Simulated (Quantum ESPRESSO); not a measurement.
## AlN: pressure against volume, fitted and tested on a withheld row

System: AlN, 1 Al and 1 N in the cell, space group F-43m. From the study “AlN (F-43m): modes at Γ and the response to a field”.

Method: DFT LDA, scalar-relativistic, plane waves, PseudoDojo norm-conserving pseudopotentials (Quantum ESPRESSO 7.5). Settings shared by all rows: cutoff 92 Ry, 8×8×8 k-mesh, fixed occupations, SCF threshold 1.00e-12 Ry. The structure comes from a database and need not be the phase that is stable at ambient conditions.

Each row is one run; the cell is scaled evenly and the fractional positions agree within 0.0002.

Computed values, one withheld (times on 4 MPI ranks of Arm Neoverse V1, shared host):

| volume (Å³/atom) | pressure (GPa) | time |
| --- | --- | --- |
| 9.5588 | 14.66 | 4.2 s |
| 9.8639 | ? | 4.2 s |
| 10.169 | 0.02 | 3.9 s |
| 10.474 | -5.85 | 4 s |
| 10.779 | -10.92 | 4 s |

Q: Choose a law, fit it, and give the withheld pressure (volume = 9.8639 Å³/atom).

**Law.** The bulk modulus is B = −dP/d ln V, and it changes with volume, so the pressure is fitted as a parabola in u = ln(V/10.169). In symbols, P = c0 + c1 u + c2 u², with pressure in GPa.

**Fit.** Least squares on 4 rows gives c0 = 0.030384, c1 = -211.399 and c2 = 403.792.

| volume (Å³/atom) | u | computed | fit | computed − fit |
| --- | --- | --- | --- | --- |
| 9.5588 | -0.061882 | 14.66 | 14.658 | 0.002 |
| 10.169 | 0 | 0.02 | 0.030 | -0.010 |
| 10.474 | 0.029552 | -5.85 | -5.864 | 0.014 |
| 10.779 | 0.058256 | -10.92 | -10.914 | -0.006 |

At V = 10.169, where u = 0, the slope gives B = −dP/d ln V = 211 GPa. The fit crosses zero pressure at u = 1.4e-4, V = 10.17 Å³/atom.

**Prediction.** At volume = 9.8639 Å³/atom, u = -0.030462, so the law predicts 6.845 GPa. The computed value is 6.80 GPa, 0.045 below the prediction (0.7 % of it). The row lies between fitted rows, so this is an interpolation.

[Hosts, paths, dates, database ids (printed as entryN), source tags and the programs' standing remarks are cut or masked in the printed files.]
